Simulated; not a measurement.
# Optical spectrum of HgS (Cinnabar), level by level

Aim: to see which settings the spectrum of HgS (Cinnabar) depends on, and what each costs.

Calculated with an electronic-structure code; DFT, PBE, plane-wave PAW, default files, scalar-relativistic, independent-particle optical response without local fields.

In doubt: masses and optical values from hybrid runs of this build are listed as unsure, which bears on optical spectra.

## 1. The starting structure

It takes space group P3_221 (No. 154, trigonal). Conventional cell: a = 4.145 Å, b = 4.145 Å, c = 9.496 Å, α = 90.00°, β = 90.00°, γ = 120.00°. Nearest to Hg lie 2 S at 2.37 Å. S has 2 Hg at 2.37 Å nearest. Farther neighbours and most contacts between anions are not listed.

## 2. Spectrum

With the density converged, the vertical transitions are summed over the zone.

The input, input.yaml:

```yaml
crystal:
  lattice:
    - [4.145, 0.0, 0.0]
    - [-2.0725, 3.5896752987, 0.0]
    - [0.0, 0.0, 9.496]
  atoms:
    - { symbol: Hg, position: [0.2802, 0.2802, 0.0] }
    - { symbol: Hg, position: [0.0, 0.7198, 0.3333333333] }
    - { symbol: Hg, position: [0.7198, 0.0, 0.6666666667] }
    - { symbol: S, position: [0.5111, 0.5111, 0.5] }
    - { symbol: S, position: [0.0, 0.4889, 0.8333333333] }
    - { symbol: S, position: [0.4889, 0.0, 0.1666666667] }
kpoints:
  mp_grid: { grid: [6, 6, 3] }
scf:
  occupations: { method: fixed }
hamiltonian:
  xc: pbe
  pseudopotentials: { kind: paw }
output:
  optics:
    e_range: [0, 20]
    de: 0.05
    sigma: 0.1
    nscf_kmesh: { grid: [6, 6, 3] }
    bands: { spectra_wanted_up_to: 20 }
```

The run is started by

```sh
> dft run input.yaml --threads 4 --pin off --max-ram 8192MiB --backend cpu --events-out ev --progress --plain --runs-dir out
```

Numbers of over 12 decimals in the logs are rounded to 6 here.

Output:

```text
[...]
Crystal: 6 atoms, lattice volume = 141.293 Å³
Basis set: ecut = 420 eV, 2683 PW (Γ)
Bands: 47, of which v1, the nominal top of the filled ones, is band 39 counted from 1 (38 counted from 0)
[...]
Space group: P3221 (ITA 154), of the structure as read, at distance tolerance 5.2e-5 Å
k-points: 17 of 108 (time reversal used)
[...]
preconditioner: auto → Resta (q_TF=auto, 2.471 Å⁻¹)  ε∞=5.9  [insulator: Δε(μ)=1.414 eV  Ē_g=10.321 eV  n_scr=36 (ndim 8)  ℏωp=23.0 eV  f_vac=0.026  ε∞_Penn≈5.9]
[...]
SCF 1 converged in 9 iterations: F = -44147.272436 eV  dr2 = 8.48e-13
[...]
SCF converged after 9 iterations
Free energy (F): -44147.272436 eV
[...]
Fermi energy:    8.928011 eV
[...]
(head of the table of spectra)
# eps_inf(xx yy zz) = 8.674993 8.674993 10.266081
# eps_inf_bands = all
# eps_inf_summed_bands(xx yy zz) = 8.570649 8.570649 10.162029
# eps_inf_completed(xx yy zz) = 8.674993 8.674993 10.266081
# k_sum = mesh_cells
# eps2_relative_error = 0.0007
# eps_inf_relative_error = 0.0038
# f_sum_n_eff(xx yy zz) = 47.449675 47.449675 47.523403 of n_electrons = 78.000000
# f_sum_n_eff_momentum_only(xx yy zz) = 39.399360 39.399360 39.514554
# n_bands = 105
# n_bands_set_by = photon_energy
# valid_up_to_ev = 29.345040
# evaluated_top_ev = 145.550000
# all_electron_strengths = true
# band_completion = completed
# lanczos_steps = 7
# wanted_up_to_ev = 20.000000
# change_inside_cells = 0.0008 (estimated)
```

It took 1.8 min on 4 threads of Intel Xeon Platinum 8488C (Sapphire Rapids), shared host; peak memory 1.5 GiB.

Read-outs, printed or worked out from the files:

| Item | Value |
| --- | --- |
| electronic dielectric constant ε∞, mean over x, y and z (by symmetry where fewer were run) | 9.205 |
| absorption onset, first axis (α over 10⁴ cm⁻¹, or the direct gap if that lies higher) | 1.803 eV |
| main peak of Im epsilon, first axis | 3.968 eV |
| photocurrent from vertical transitions in a film 500 nm thick on a perfect mirror (two passes), AM1.5G, no front reflection, all carriers collected | 20.91 mA/cm² |
| least direct gap on the mesh | 1.448 eV |
| bands summed | 105 |
| spectra valid up to | 29.35 eV |
| program's estimate of the k-sum error in Im epsilon | 0.07 % |
| electrons in the f-sum | 47.45 |

The Im ε has structure finer than the step of the table below, so its rows give means over 1 eV, whole bins alone (the curve runs from 0 to 20 eV). Peaks (eV: height): E ∥ x or y 4.0: 17.3, 5.8: 9.16; E ∥ z 3.5: 18.6, 4.8: 15.3.

Im ε against photon energy; means over each step:

```csv
photon energy (eV),E ∥ x or y,E ∥ z
1,0.00492,0.00294
2,0.466,0.795
3,7.84,13.6
4,13.7,14.8
5,8.08,10.7
6,7.65,5.83
7,4.29,3.83
8,3.31,3.49
9,3.05,3.20
10,2.57,2.44
11,2.06,1.93
12,1.80,1.69
13,1.57,1.33
14,1.07,0.790
15,1.11,0.863
16,0.961,1.02
17,0.884,0.923
18,0.769,0.802
19,0.802,0.800
```

## 3. Base functional on a coarse mesh, 5×5×2

A hybrid is affordable only on a coarse mesh and without interpolation, so the base functional is run as a yardstick in that way too.

input.yaml, the sections that differ from step 2:

```yaml
kpoints:
  mp_grid: { grid: [4, 4, 2] }
scf:
  occupations: { method: fixed }
  n_extra_bands: 20
output:
  optics:
    e_range: [0, 12]
    de: 0.05
    sigma: 0.2
    nscf_kmesh: { grid: [5, 5, 2] }
    kdotp_interpolation: "off"
    bands: scf
# crystal, hamiltonian: as in step 2
```

Output:

```text
[...]
Crystal: 6 atoms, lattice volume = 141.293 Å³
Basis set: ecut = 420 eV, 2683 PW (Γ)
Bands: 59, of which v1, the nominal top of the filled ones, is band 39 counted from 1 (38 counted from 0)
[...]
k-points: 8 of 32 (time reversal used)
[...]
SCF 1 converged in 9 iterations: F = -44147.249260 eV  dr2 = 5.08e-13
[...]
SCF converged after 9 iterations
Free energy (F): -44147.249260 eV
[...]
Fermi energy:    8.901489 eV
[...]
(head of the table of spectra)
# eps_inf(xx yy zz) = 8.319370 8.319370 10.144302
# eps_inf_bands = summed_by_request
# eps_inf_summed_bands(xx yy zz) = 8.319370 8.319370 10.144302
# k_sum = mesh_points (output.optics.kdotp_interpolation: off)
# eps_inf_relative_error = 0.0132
# f_sum_n_eff(xx yy zz) = 28.440021 28.440021 29.438732 of n_electrons = 78.000000
# f_sum_n_eff_momentum_only(xx yy zz) = 26.010125 26.010125 26.721115
# n_bands = 59
# valid_up_to_ev = 11.487115
# loss_band_truncation_warned_of = loss_summed_bands_xx loss_summed_bands_yy
# evaluated_top_ev = 128.950000
# all_electron_strengths = true
```

Run time: 2.6 s. Hardware: 4 threads; peak memory 0.61 GiB; 8.5 s of CPU time.

This step gave:

- electronic dielectric constant ε∞, mean over x, y and z (by symmetry where fewer were run): 8.928
- least direct gap on the mesh: 1.445 eV
- bands summed: 59
- spectra valid up to: 11.49 eV
- electrons in the f-sum: 28.44

The sum runs over mesh points 0.35 Å⁻¹ apart with no interpolation, so peaks are partly noise of the mesh, and static values can be far off.

The runs together, line E ∥ x or y. The Im ε, E ∥ x or y by photon energy; read off at these points:

```csv
photon energy (eV),base run,"base functional on a coarse mesh, 5×5×2"
1.00,0,6.6e-4
1.50,0.0785,0.0873
2.00,0.464,0.0566
2.50,1.40,1.89
3.00,9.07,7.42
3.50,12.0,14.0
4.00,17.2,17.3
4.50,12.2,11.8
5.00,6.24,5.15
5.50,8.48,8.30
5.85,9.16,6.72
6.00,8.85,9.40
6.10,8.36,10.1
6.50,4.97,4.87
7.00,4.04,5.39
7.50,3.95,3.29
8.00,3.14,4.08
8.50,3.27,3.12
9.00,2.88,3.09
9.50,2.97,2.73
10.00,2.89,3.07
10.50,2.16,1.81
11.00,2.10,2.15
11.50,1.89,-
12.00,1.95,-
12.50,1.49,-
13.00,1.69,-
13.50,1.18,-
14.00,1.03,-
14.50,1.05,-
15.00,1.15,-
15.50,1.03,-
16.00,0.959,-
16.50,0.950,-
17.00,0.893,-
17.50,0.748,-
18.00,0.776,-
18.50,0.843,-
19.00,0.796,-
19.50,0.737,-
20.00,0.736,-
```

ε∞ goes from 9.21 to 8.93 and the least direct gap stays at 1.45 eV, in 2.4 % of the base run's time. The lines are 0.2 eV wide here and 0.1 eV there, which moves peaks by itself. This run lacks the estimate for the higher bands; the summed bands alone gave 9.10 in the other.

## 4. Hybrid HSE06

A hybrid functional mixes in exact exchange, which opens the gap towards quasiparticle values at a higher cost.

This step: DFT, HSE06, plane-wave PAW, default files, scalar-relativistic, independent-particle optical response without local fields.

Edit input.yaml of step 3 so:

```diff
@@ -18,3 +18,3 @@
 hamiltonian:
-  xc: pbe
+  xc: hse06
   pseudopotentials: { kind: paw }
@@ -26,3 +26,2 @@
     nscf_kmesh: { grid: [5, 5, 2] }
-    kdotp_interpolation: "off"
     bands: scf
```

Output:

```text
[...]
Crystal: 6 atoms, lattice volume = 141.293 Å³
Basis set: ecut = 420 eV, 2683 PW (Γ)
Bands: 59, of which v1, the nominal top of the filled ones, is band 39 counted from 1 (38 counted from 0)
[...]
k-points: 8 of 32 (time reversal used)
[...]
SCF 4 converged in 4 iterations: F = -44158.922955 eV  dr2 = 3.83e-12
[...]
Free energy (F): -44158.922955 eV
[...]
Fermi energy:    8.255246 eV
[...]
(head of the table of spectra)
# eps_inf(xx yy zz) = 6.255537 6.255537 7.262044
# eps_inf_bands = summed_by_request
# eps_inf_summed_bands(xx yy zz) = 6.255537 6.255537 7.262044
# k_sum = mesh_points (a hybrid's exchange is known at the k-points alone)
# f_sum_n_eff(xx yy zz) = 31.517834 31.517834 32.616684 of n_electrons = 78.000000
# f_sum_n_eff_momentum_only(xx yy zz) = 22.740746 22.740746 23.338447
# n_bands = 59
# valid_up_to_ev = 8.465235
# loss_band_truncation_warned_of = loss_summed_bands_xx loss_summed_bands_yy loss_summed_bands_zz
# evaluated_top_ev = 135.000000
# all_electron_strengths = true
```

It took 5.2 min on 4 threads; peak memory 1.8 GiB; 20 min of CPU time.

Read-outs, printed or worked out from the files:

```
electronic dielectric constant ε∞, mean over x, y and z (by symmetry where fewer were run) : 6.591
least direct gap on the mesh                                                               : 2.310 eV
spectra valid up to                                                                        : 8.465 eV
electrons in the f-sum                                                                     : 31.52
```

The sum runs over mesh points 0.35 Å⁻¹ apart with no interpolation, so peaks are partly noise of the mesh and static values carry its error.

The runs together, line E ∥ x or y. Im ε, E ∥ x or y against photon energy; read off at these points:

```csv
photon energy (eV),yardstick,hybrid HSE06
1.00,6.6e-4,0
1.50,0.0873,0
2.00,0.0566,0.00597
2.50,1.89,0.0266
3.00,7.42,0.0398
3.50,14.0,1.57
4.00,17.3,4.82
4.50,11.8,10.2
5.00,5.15,14.4
5.10,5.23,15.1
5.50,8.30,10.9
6.00,9.40,5.05
6.10,10.1,4.85
6.50,4.87,6.30
7.00,5.39,6.63
7.30,3.82,7.84
7.50,3.29,6.94
8.00,4.08,4.46
8.50,3.12,-
9.00,3.09,-
9.50,2.73,-
10.00,3.07,-
10.50,1.81,-
11.00,2.15,-
```

Against “base functional on a coarse mesh, 5×5×2”: ε∞ goes from 8.93 to 6.59 and the least direct gap goes from 1.45 to 2.31 eV, at 121 times that run's time.

## 5. Functional LDA

Another local or semilocal functional on the same cell shows how much of the result is the choice of functional.

This step: DFT, LDA, plane-wave PAW, default files, scalar-relativistic, independent-particle optical response without local fields.

Edit input.yaml of step 4 so:

```diff
@@ -13,8 +13,7 @@
 kpoints:
-  mp_grid: { grid: [4, 4, 2] }
+  mp_grid: { grid: [6, 6, 3] }
 scf:
   occupations: { method: fixed }
-  n_extra_bands: 20
 hamiltonian:
-  xc: hse06
+  xc: lda
   pseudopotentials: { kind: paw }
@@ -22,6 +21,6 @@
   optics:
-    e_range: [0, 12]
+    e_range: [0, 20]
     de: 0.05
-    sigma: 0.2
-    nscf_kmesh: { grid: [5, 5, 2] }
-    bands: scf
+    sigma: 0.1
+    nscf_kmesh: { grid: [6, 6, 3] }
+    bands: { spectra_wanted_up_to: 20 }
```

Output:

```text
[...]
Crystal: 6 atoms, lattice volume = 141.293 Å³
Basis set: ecut = 420 eV, 2683 PW (Γ)
Bands: 47, of which v1, the nominal top of the filled ones, is band 39 counted from 1 (38 counted from 0)
[...]
k-points: 17 of 108 (time reversal used)
[...]
SCF 1 converged in 10 iterations: F = -43176.815041 eV  dr2 = 4.70e-13
[...]
SCF converged after 10 iterations
Free energy (F): -43176.815041 eV
[...]
Fermi energy:    8.649543 eV
[...]
(head of the table of spectra)
# eps_inf(xx yy zz) = 9.350290 9.350290 11.119449
# eps_inf_bands = all
# eps_inf_summed_bands(xx yy zz) = 9.245417 9.245417 11.014873
# eps_inf_completed(xx yy zz) = 9.350290 9.350290 11.119449
# k_sum = mesh_cells
# eps2_relative_error = 0.0007
# eps_inf_relative_error = 0.0038
# f_sum_n_eff(xx yy zz) = 47.444117 47.444117 47.532713 of n_electrons = 78.000000
# f_sum_n_eff_momentum_only(xx yy zz) = 39.563433 39.563433 39.678766
# n_bands = 105
# n_bands_set_by = photon_energy
# valid_up_to_ev = 29.185172
# evaluated_top_ev = 145.550000
# all_electron_strengths = true
# band_completion = completed
# lanczos_steps = 7
# wanted_up_to_ev = 20.000000
# change_inside_cells = 0.0008 (estimated)
```

Wall time 1.8 min (4 threads); peak memory 1.5 GiB; 7 min of CPU time.

Numbers from this step:

| Quantity | Value |
| --- | --- |
| electronic dielectric constant ε∞, mean over x, y and z (by symmetry where fewer were run) | 9.940 |
| absorption onset, first axis (α over 10⁴ cm⁻¹, or the direct gap if that lies higher) | 1.631 eV |
| main peak of Im epsilon, first axis | 3.841 eV |
| photocurrent from vertical transitions in a film 500 nm thick on a perfect mirror (two passes), AM1.5G, no front reflection, all carriers collected | 25.57 mA/cm² |
| least direct gap on the mesh | 1.320 eV |
| bands summed | 105 |
| spectra valid up to | 29.19 eV |
| electrons in the f-sum | 47.44 |

The Im ε, E ∥ x or y has structure finer than the step of the table below, so its rows give means over 1 eV, whole bins alone (the curve runs from 0 to 20 eV). Peaks (eV: height): base run 4.0: 17.3, 5.8: 9.16; functional LDA 3.9: 18.3, 5.6: 9.26.

The runs together, line E ∥ x or y. Table of Im ε, E ∥ x or y by photon energy; means over each step:

```csv
photon energy (eV),base run,functional LDA
1,0.00492,0.0308
2,0.466,0.872
3,7.84,10.3
4,13.7,14.3
5,8.08,7.77
6,7.65,7.35
7,4.29,4.27
8,3.31,3.26
9,3.05,2.99
10,2.57,2.49
11,2.06,2.04
12,1.80,1.73
13,1.57,1.47
14,1.07,1.08
15,1.11,1.11
16,0.961,0.959
17,0.884,0.871
18,0.769,0.786
19,0.802,0.805
```

ε∞ goes from 9.21 to 9.94, the least direct gap goes from 1.45 to 1.32 eV, the onset goes from 1.80 to 1.63 eV and the main peak goes from 3.97 to 3.84 eV, at about the same cost.

[end of part 1 of 2]

[Logs are printed without paths, hosts, clocks, repeated set-up lines and the standing remarks that a program may print on its own settings, such as how far it seeks lower states.]

[Hosts, paths, dates, database ids (printed as entryN), source tags and the programs' standing remarks are cut or masked in the printed files.]
